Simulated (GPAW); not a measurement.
## WS2 (Tungstenite): changed settings of a GW run in GPAW

A base run on WS2 (Tungstenite), then changed inputs.

Program: GPAW 26.7.0. Level of theory: LDA and many-body steps on it, plane waves. Results are calculated unless marked as measured.

This is a report of a sequence of runs, with most program output left out.

## Step 1: Starting point

The structure is trigonal, space group R3m (No. 160). Conventional cell: a = 3.158 Å, b = 3.158 Å, c = 18.490 Å, α = 90.00°, β = 90.00°, γ = 120.00°. W has 6 S at 2.39 to 2.42 Å nearest. Nearest to S lie 3 W at 2.39 Å. Nearest to S lie 3 W at 2.42 Å. Farther neighbours and most contacts between anions are not listed.

Coordinates:

```cif
data_structure
_symmetry_space_group_name_H-M 'R3m:H'
_symmetry_Int_Tables_number 160
_cell_length_a 3.1580
_cell_length_b 3.1580
_cell_length_c 18.4900
_cell_angle_alpha 90.000
_cell_angle_beta 90.000
_cell_angle_gamma 120.000
_cell_volume 159.70
loop_
_atom_site_label
_atom_site_type_symbol
_atom_site_symmetry_multiplicity
_atom_site_Wyckoff_symbol
_atom_site_fract_x
_atom_site_fract_y
_atom_site_fract_z
_atom_site_occupancy
W1 W 3 a 0.00000 0.00000 0.00000 1
S1 S 3 a 0.66667 0.33333 0.08363 1
S2 S 3 a 0.33333 0.66667 0.24767 1
```

The cell and positions come from the Crystallography Open Database and are kept as given unless a step says otherwise. Spin-orbit coupling is left out unless a step names it.

## Step 2: Base

This step: GPAW 26.7.0; G0W0 on LDA, plane waves, PAW.

Now the one-shot GW correction: screening in the RPA, then the self-energy of the levels asked for.

run.py reads:

```python
import json
import numpy as np
from gpaw.mpi import world
from gpaw.response.g0w0 import G0W0

gw = G0W0('full.gpw',
    filename='gw',
    kpts=[0, 2, 12],
    bands=(11, 15),
    ecut=39,
    nbands=29,
    integrate_gamma='WS',
    ppa=True)
gw.calculate()
res = {mode: {k: v for k, v in r.items() if k != 'sigma_eskwn'}
       for mode, r in gw.all_results.items()}

if world.rank == 0:
    with open('result.json', 'w') as f:
        json.dump(res, f, default=lambda x: x.tolist())
```

Started as:

```bash
$ mpirun -n 4 gpaw python run.py
```

Elapsed: 17 s, on 4 MPI ranks of Arm Neoverse V2, shared host; peak memory 1.5 GiB.

Numbers from this step:

- G0W0 gap on the points computed: 1.762 eV
- least direct G0W0 gap on the computed points: 2.945 eV
- Z at the valence top: 0.8011
- Z at the conduction bottom: 0.8081
- starting gap on the mesh: 1.290 eV
- k of the valence top: 0.5, 0.5, 0.5
- k of the conduction bottom: 0.25, 0, 0

The gap on the mesh goes from 1.29 eV to 1.76 eV, a correction of +0.47 eV.

## Step 3: Low response cutoff

run.py, as its differences from that of step 2:

```diff
@@ -9,4 +9,4 @@
     bands=(11, 15),
-    ecut=39,
-    nbands=29,
+    ecut=10,
+    nbands=45,
     integrate_gamma='WS',
```

Started as:

```bash
$ mpirun -n 4 gpaw python run.py
```

It took 26 s on 4 MPI ranks; peak memory 1.3 GiB; 1.7 min of CPU time.

Numbers from this step:

| Quantity | Value |
| --- | --- |
| G0W0 gap on the points computed | 1.777 eV |
| least direct G0W0 gap on the computed points | 3.016 eV |
| Z at the valence top | 0.8346 |
| Z at the conduction bottom | 0.8360 |
| starting gap on the mesh | 1.290 eV |
| k of the valence top | 0.5, 0.5, 0.5 |
| k of the conduction bottom | 0.25, 0, 0 |

## Step 4: Response cutoff of 2 eV

run.py, as its differences from that of step 3:

```diff
@@ -9,4 +9,4 @@
     bands=(11, 15),
-    ecut=10,
-    nbands=45,
+    ecut=2,
+    nbands=33,
     integrate_gamma='WS',
```

Started as:

```bash
$ mpirun -n 4 gpaw python run.py
```

Wall time 13 s (4 MPI ranks); peak memory 1.1 GiB.

The run stopped with an error after 13 s.

The program's words: ValueError: zero-size array to reduction operation maximum which has no identity

The fault put into this input: response cutoff of 2 eV.

## Step 5: Side by side

Times are wall times on 4 MPI ranks of Arm Neoverse V2, shared host, good to a factor of about two.

```csv
run,mesh,bands,screening cutoff (eV),DFT gap (eV),gap on the mesh (eV),direct (eV),time
base,4×4×4,29,39,1.290,1.762,2.945,17 s
low response cutoff,4×4×4,45,10,1.290,1.777,3.016,26 s
```

## Step 6: What came out

```json
{
 "base": "1.762 eV",
 "low response cutoff": "1.777 eV",
 "known limits": "not at the basis limit; no spin-orbit coupling"
}
```

Low response cutoff: +0.015 eV against base (keys changed: ecut_chi and nbands; the shift is their joint effect). Bands and cutoff are finite, so the gap is not at the basis limit. The miss can reach some tenths of an eV and take either sign; the mesh is an error of its own. These stock PAW sets were not made for GW; the filled d or f shell of W lies in the frozen core, which bears on start and correction. In the G0W0 runs levels were corrected at 3 k points alone, so a gap called «on the mesh» is the least over those, and an edge elsewhere would be missed. A denser mesh or path gives a starting gap of 1.09 eV: the GW mesh misses a band edge, so its gaps are not the fundamental one. The many-body steps are scalar-relativistic: spin-orbit coupling is not in them.

[Paths, hosts, dates, memory and timing lines, banners, echoed tables and standing remarks are left out of the program output.]

[Logs are printed without paths, hosts, clocks, repeated set-up lines and the standing remarks that a program may print on its own settings, such as how far it seeks lower states.]

[Runs of the session that timed out or met a known fault of the program may be left out.]

[Hosts, paths, dates, database ids (printed as entryN), source tags and the programs' standing remarks are cut or masked in the printed files.]
